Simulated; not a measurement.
**Magnetic state of CeB2C2 from several starts**

Aim: find out whether CeB2C2 carries moments, and which collinear order costs least.

Main program and level: unnamed code; PBE with U = 6 eV on Ce f; plane-wave spin-polarised DFT, collinear, default PAW files, self-consistent single point.

Experimental background.

For CeB2C2, tetragonal (arc-melted polycrystal, 11B enriched, 4.7 K), “Neutron scattering study of magnetic ordering and excitations in the ternary rare-earth diborocarbide Ce11B2C2” (2007, arxiv:0710.1698) gives, by neutron powder diffraction, magnetic Rietveld: moment (maximum ordered Ce moment of the sinusoidal modulation) 1.5 ± 0.2 μB [Maximum of a sinusoidal modulation, not a uniform site moment; at 4.7 K, not saturated …].

In doubt: a part-filled 4f shell, where there is one, can sit in one of many states, so energies may not be the lowest and differences between runs may mislead.

**1. The starting structure**

The structure is tetragonal, space group P4/mbm (No. 127). Conventional cell: a = 5.396 Å, b = 5.396 Å, c = 3.844 Å, α = 90.00°, β = 90.00°, γ = 90.00°. Ce has 8 C at 2.79 Å and 8 B at 2.84 Å nearest. Nearest to B lie 3 C at 1.53 to 1.62 Å and 1 B at 2.12 Å and 4 Ce at 2.84 Å. Nearest to C lie 3 B at 1.53 to 1.62 Å and 1 C at 2.44 Å and 4 Ce at 2.79 Å. Farther neighbours are not listed.

**2. Start 1: ferro ++**

A self-consistent run from these starting moments shows which magnetic state they lead to.

All moments start parallel, the simplest order.

Input file input.yaml:

```yaml
crystal:
  lattice:
    - [5.3958, 0.0, 0.0]
    - [0.0, 5.3958, 0.0]
    - [0.0, 0.0, 3.8442]
  atoms:
    - { symbol: Ce, position: [0.0, 0.0, 0.0], spin: 1.0 }
    - { symbol: Ce, position: [0.5, 0.5, 0.0], spin: 1.0 }
    - { symbol: B, position: [0.361, 0.861, 0.5] }
    - { symbol: B, position: [0.139, 0.361, 0.5] }
    - { symbol: B, position: [0.639, 0.139, 0.5] }
    - { symbol: B, position: [0.861, 0.639, 0.5] }
    - { symbol: C, position: [0.16, 0.66, 0.5] }
    - { symbol: C, position: [0.34, 0.16, 0.5] }
    - { symbol: C, position: [0.84, 0.34, 0.5] }
    - { symbol: C, position: [0.66, 0.84, 0.5] }
magnetization:
  spin_polarized: true
kpoints:
  mp_grid: { grid: [6, 6, 10] }
hamiltonian:
  xc: pbe
  hubbard: { sites: [{ species: Ce, l: f, u_eff: 6.0 }] }
scf:
  occupations: { method: fermi_dirac, width: 0.1 }
checkpoint:
  write: ground.run
  compress: false
  write_wavefunctions: false
  write_every: 100000
```

Launch:

```sh
dft run input.yaml --threads 4 --pin off --max-ram 15360MiB --backend cpu --events-out ev --progress --plain --runs-dir out
```

Numbers of over 12 decimals in the logs are rounded to 6 here.

Output:

```text
Ce: projections on atomic orbitals take those of the free atom [Kr 4d10] 4f1 5s2 5p6 5d1 6s2, of charge +0.00 (hamiltonian.pseudopotentials.projection_atoms); the dataset's partial waves leave at most 1.4e-5 of an orbital's norm unspanned inside its sphere
B: projections on atomic orbitals take those of the free atom [He] 2s2 2p1, of charge +0.00 (hamiltonian.pseudopotentials.projection_atoms); the dataset's partial waves leave at most 3.0e-9 of an orbital's norm unspanned inside its sphere
C: projections on atomic orbitals take those of the free atom [He] 2s2 2p2, of charge +0.00 (hamiltonian.pseudopotentials.projection_atoms); the dataset's partial waves leave at most 3.7e-9 of an orbital's norm unspanned inside its sphere
band count auto-derived: 45 (N_el = 52.0; filled up to band 26; 37 by the electrons, moments and atoms)
Engine: dft, aarch64-unknown-linux-gnu
Pseudopotentials: kind: paw
Pseudopotential: Ce, paw, valence charge 12, recommended cutoff 420 eV (normal), Ce.paw
Pseudopotential: B, paw, valence charge 3, recommended cutoff 420 eV (normal), B.paw
Pseudopotential: C, paw, valence charge 4, recommended cutoff 420 eV (normal), C.paw
Functional definition: PBE
  parameter kappa = 0.804
  parameter beta = 0.066725
  exchange = pbe_x(kappa = kappa, mu = beta*pi^2/3)
  correlation = pbe_c(beta = beta)
Crystal: 10 atoms, lattice volume = 111.923 Å³
Basis set: ecut = 420 eV, 2161 PW (Γ)
Bands: 54, of which v1, the nominal top of the filled ones, is band 26 counted from 1 (25 counted from 0)
Symmetry: 16 space group operations
Space group: P4/mbm (ITA 127), of the structure as read, at distance tolerance 4.8e-5 Å
Magnetic group: BNS 127.387 (UNI 1047), of the structure as read, at distance tolerance 4.8e-5 Å
k-points: 60 of 360
Non-local potential: Ce, projectors of the file, l = 0: 3, l = 1: 2, l = 2: 2, l = 3: 3
Non-local potential: B, projectors of the file, l = 0: 2, l = 1: 2, l = 2: 1
Non-local potential: C, projectors of the file, l = 0: 2, l = 1: 2, l = 2: 1
PAW form: soft (Blöchl's): semilocal exchange-correlation on the pseudo side does not see the compensation charge
PAW one-centre angular grid: Ce, 590 points (default); XC on 64 Gauss nodes
PAW one-centre angular grid: B, 110 points (default); XC on 64 Gauss nodes
PAW one-centre angular grid: C, 110 points (default); XC on 64 Gauss nodes
Initial density: superposition of atomic densities (chi_scale 0.1, normalization cell, long waves kept (reshape's long-wave potential 0.00 eV rms))
Initial wavefunctions: pseudopotential atomic-orbital guess
Functional: x = pbe(κ = 0.804, μ = 0.219515), c = pbe(β = 0.066725)
SCF iter   1: F=—  HF=-14786.173651 eV  |F-HF|=—  |Δ(HF+E_count)|=         —  Δρ=9.09e-2 (↑5.01e-2 ↓9.09e-2)  dr2=1.60e1  dr2_m=1.04e0  M=1.986 μB ∫|m|=1.996 μB  β_m=0.30  ethr=3.10e-3  ⟨swp⟩=5.5  Hψ=26991  notcnv=0  defer=433
preconditioner: auto → Kerker (q_TF=auto, 2.401 Å⁻¹)  [metal: Δε(μ)=0.017 eV  Ē_g=14.593 eV  σ=0.100 eV  W_gap=0.04  n_scr=30 (ndim 8)  ℏωp=24.3 eV  f_vac=0.001  D(μ)=3.99/eV (n_scr^D=30)]
spin=Collinear: Kerker preconditioning applied to the charge; magnetization (m = ρ↑ − ρ↓) channel mixes plain (no charge-response kernel on spin).
SCF iter   2: F=—  HF=-14783.450397 eV  |F-HF|=—  |Δ(HF+E_count)|=    2.72e0  Δρ=6.50e-2 (↑3.47e-2 ↓6.50e-2)  dr2=7.84e0  dr2_m=5.80e-1  M=2.011 μB ∫|m|=2.029 μB  β_m=0.63  ethr=3.10e-3  ⟨swp⟩=3.5  Hψ=14754  notcnv=0  defer=6
SCF iter   3: F=—  HF=-14780.967488 eV  |F-HF|=—  |Δ(HF+E_count)|=    2.48e0  Δρ=6.21e-3 (↑5.79e-3 ↓6.21e-3)  dr2=1.98e-1  dr2_m=1.66e-3  M=2.023 μB ∫|m|=2.055 μB  β_m=0.74  ethr=3.10e-3  ⟨swp⟩=4.1  Hψ=17219  notcnv=0  defer=5
SCF iter   4: F=—  HF=-14780.975715 eV  |F-HF|=—  |Δ(HF+E_count)|=   8.23e-3  Δρ=2.30e-3 (↑2.18e-3 ↓2.30e-3)  dr2=3.09e-2  dr2_m=8.84e-5  M=2.034 μB ∫|m|=2.069 μB  β_m=0.87  ethr=3.80e-4  ⟨swp⟩=3.1  Hψ=13545  notcnv=0  defer=2
SCF iter   5: F=—  HF=-14780.985794 eV  |F-HF|=—  |Δ(HF+E_count)|=   1.01e-2  Δρ=5.81e-4 (↑5.77e-4 ↓5.81e-4)  dr2=2.47e-3  dr2_m=1.14e-5  M=2.048 μB ∫|m|=2.088 μB  β_m=0.93  ethr=5.94e-5  ⟨swp⟩=2.8  Hψ=11962  notcnv=0
SCF iter   6: F=—  HF=-14780.989309 eV  |F-HF|=—  |Δ(HF+E_count)|=   3.51e-3  Δρ=2.35e-4 (↑2.35e-4 ↓1.52e-4)  dr2=2.06e-4  dr2_m=5.08e-6  M=2.058 μB ∫|m|=2.105 μB  β_m=0.97  ethr=4.74e-6  ⟨swp⟩=2.0  Hψ=10156  notcnv=0
SCF iter   7: F=—  HF=-14780.989405 eV  |F-HF|=—  |Δ(HF+E_count)|=   9.66e-5  Δρ=6.78e-5 (↑6.78e-5 ↓6.17e-5)  dr2=1.63e-5  dr2_m=4.06e-7  M=2.060 μB ∫|m|=2.109 μB  β_m=0.91  ethr=3.96e-7  ⟨swp⟩=2.0  Hψ=9177  notcnv=0
Symmetry: 4 space group operations
k-points: 110 of 360
Initial density: handed on by an earlier stage of this run
SCF iter   1: F=—  HF=-14781.065019 eV  |F-HF|=—  |Δ(HF+E_count)|=         —  Δρ=1.78e-2 (↑1.78e-2 ↓7.47e-4)  dr2=7.00e-2  dr2_m=8.69e-2  M=2.074 μB ∫|m|=2.162 μB  ethr=1.92e-6  ⟨swp⟩=8.2  Hψ=63170  notcnv=0  defer=1161
iteration 1: the SCF starts in the orbital order of the open f shells that the search before it chose, by its bands or by converging an SCF in each of two, with that order's moments; the next order that was found lies 0.3 meV higher
preconditioner: auto → Kerker (q_TF=auto, 2.401 Å⁻¹)  [metal: Δε(μ)=0.049 eV  Ē_g=12.456 eV  σ=0.100 eV  W_gap=0.12  n_scr=30 (ndim 8)  ℏωp=24.3 eV  f_vac=0.003  D(μ)=1.64/eV (n_scr^D=4)]
spin=Collinear: Kerker preconditioning applied to the charge; magnetization (m = ρ↑ − ρ↓) channel mixes plain (no charge-response kernel on spin).
SCF iter   2: F=—  HF=-14781.075791 eV  |F-HF|=—  |Δ(HF+E_count)|=   1.08e-2  Δρ=1.01e-3 (↑4.41e-4 ↓1.01e-3)  dr2=1.33e-3  dr2_m=2.90e-4  M=2.082 μB ∫|m|=2.188 μB  β_m=0.30  ethr=1.92e-6  ⟨swp⟩=3.5  Hψ=37094  notcnv=0
SCF iter   3: F=—  HF=-14781.075865 eV  |F-HF|=—  |Δ(HF+E_count)|=   7.32e-5  Δρ=7.39e-4 (↑2.98e-4 ↓7.39e-4)  dr2=6.32e-4  dr2_m=1.60e-4  M=2.083 μB ∫|m|=2.190 μB  β_m=0.65  ethr=1.92e-6  ⟨swp⟩=1.0  Hψ=11889  notcnv=0
SCF iter   4: F=—  HF=-14781.076024 eV  |F-HF|=—  |Δ(HF+E_count)|=         —  Δρ=9.64e-5 (↑6.51e-5 ↓9.64e-5)  dr2=1.61e-5  dr2_m=3.92e-6  M=2.086 μB ∫|m|=2.196 μB  β_m=0.65  ethr=1.22e-6  ⟨swp⟩=2.2  Hψ=17475  notcnv=0
Mixer restart at iter 4: flushing history
SCF iter   5: F=—  HF=-14781.076032 eV  |F-HF|=—  |Δ(HF+E_count)|=   7.93e-6  Δρ=5.06e-5 (↑4.18e-5 ↓5.06e-5)  dr2=5.69e-6  dr2_m=1.18e-6  M=2.087 μB ∫|m|=2.197 μB  β_m=0.76  ethr=3.09e-8  ⟨swp⟩=2.1  Hψ=16726  notcnv=0
SCF iter   6: F=—  HF=-14781.076036 eV  |F-HF|=—  |Δ(HF+E_count)|=   4.15e-6  Δρ=9.33e-6 (↑9.33e-6 ↓8.10e-6)  dr2=2.74e-7  dr2_m=4.25e-8  M=2.087 μB ∫|m|=2.198 μB  β_m=0.91  ethr=1.09e-8  ⟨swp⟩=2.0  Hψ=17620  notcnv=0
SCF iter   7: F=-14781.076037 eV  HF=-14781.076037 eV  |F-HF|=1.21e-8  |Δ(HF+E_count)|=   1.95e-7  Δρ=3.86e-6 (↑2.68e-6 ↓3.86e-6)  dr2=3.90e-8  dr2_m=4.21e-9  M=2.088 μB ∫|m|=2.199 μB  ethr=1.92e-10  ⟨swp⟩=1.6  Hψ=32394  notcnv=0
SCF 1 converged in 7 iterations: F = -14781.076037 eV  dr2 = 3.90e-8
  greatest PAW one-centre occupation: 0.980 electrons in one spin orbital (limit 2), on the Ce atom at site 1 (counted from 0), in its partial waves of l = 0
SCF converged after 14 iterations (7 of them in the search for the orbital order of the open f shells)
Magnetization: 2.0875 μB (27.0438 up, 24.9562 down)
Absolute magnetization: 2.1651 μB (∫|ρ↑−ρ↓|, with the PAW one-centre terms)
Spin contamination: 0.0534 ħ² per cell (⟨S²⟩ above its minimum at these occupations)
Per-site moments (μB) at R_I (Å): [(0.972571, 1.152453), (0.972571, 1.152453), (-0.000435153, 0.632690), (6.202714838695899e-6, 0.632690), (-0.000435153, 0.632690), (6.2027148387103495e-6, 0.632690), (-0.00306012, 0.632690), (-0.00388386, 0.632690), (-0.00306012, 0.632690), (-0.00388386, 0.632690)]
Free energy (F): -14781.076037 eV
Harris-Foulkes:  -14781.076037 eV  (|F-HF|=1.21e-8)
Internal energy: -14781.018561 eV  (E = F + TS)
E sigma→0 (E₀):  -14781.047299 eV
Entropy (-TS):   -0.057476 eV (-5.748 meV/atom)
Fermi energy:    12.985966 eV
--- Per-component energies (eV) ---
  E_band       = 93.235231
  E_kinetic    = 1302.287474
  E_local      = -1130.341761  (includes V_loc(G=0)·N_el)
  E_nonlocal   = 75.053089
  E_hartree    = 354.246261
  E_xc         = -770.909070
  E_vxc        = -891.211685  (∫ρ·V_xc dr)
  E_hubbard    = 0.722475  (on-site DFT+U / exact-exchange correction)
  E_vhub       = -5.150800  (the Hubbard potential's part of the band-sum identity)
  E_paw        = -11669.643155  (= ΣΔE_a)
  E_vpaw       = 34.105659  (= ΣTr[D̂ρ^β])
  E_aug_tail   = 0.000016  (compensation charges beyond the density's cutoff)
  E_ewald      = -2942.433891
  E_smearing   = -0.057476  (= −TS)
  E_closure    = 0.000000  (closes the sum)
  Σ components = -14781.076037   (vs F -14781.076037, Δ=0.00e0)
--- Band table (eV; the first three rows and the last of 220) ---
  k-point 0 ↑: bands = [... 22 lower, 10.6419, 10.7316, 11.1314, 11.1903, 11.8086, 13.3935, 13.7192, 14.3359, ... 24 higher]
  k-point 1 ↑: bands = [... 22 lower, 10.3085, 10.6709, 11.1083, 11.1545, 12.2050, 12.8360, 14.0413, 14.4352, ... 24 higher]
  k-point 2 ↑: bands = [... 22 lower, 10.1599, 10.7492, 11.0642, 11.1001, 11.8400, 13.0584, 14.6843, 14.7311, ... 24 higher]
  k-point 109 ↓: bands = [... 22 lower, 9.8300, 9.8317, 13.1359, 13.1385, 15.6896, 15.7430, 16.5428, 16.5850, ... 24 higher]
Occupation matrices written to <dir>
```

The job ended after 65 s (4 threads of Arm Neoverse V1, shared host; peak memory 1.3 GiB).

In the SCF lines HF is the Harris–Foulkes energy and dr2 the Hartree energy of the density residual, in eV; the loop may stop once dr2 is under the threshold and the program's other checks hold. Hψ counts applications of the Hamiltonian.

Site moment by atom:

```
atom  site moment (μB)
 Ce1             0.973
 Ce2             0.973
  B3             0.000
  B4             0.000
  B5             0.000
  B6             0.000
  C7            -0.003
  C8            -0.004
  C9            -0.003
 C10            -0.004
```

The run ends ferromagnetic, with moments up to 0.973 μB.

(Continued in part 2 of 3.)

[Logs and program files are shortened in this print: banners, set-up blocks, solver, clock and traceback lines can be left out without a mark of their own.]

[Logs are printed without paths, hosts, clocks, repeated set-up lines and the standing remarks that a program may print on its own settings, such as how far it seeks lower states.]

[Hosts, paths, dates, database ids (printed as entryN), source tags and the programs' standing remarks are cut or masked in the printed files.]

[Where a cell is said to come from a database of computed structures, the database is the Materials Project.]
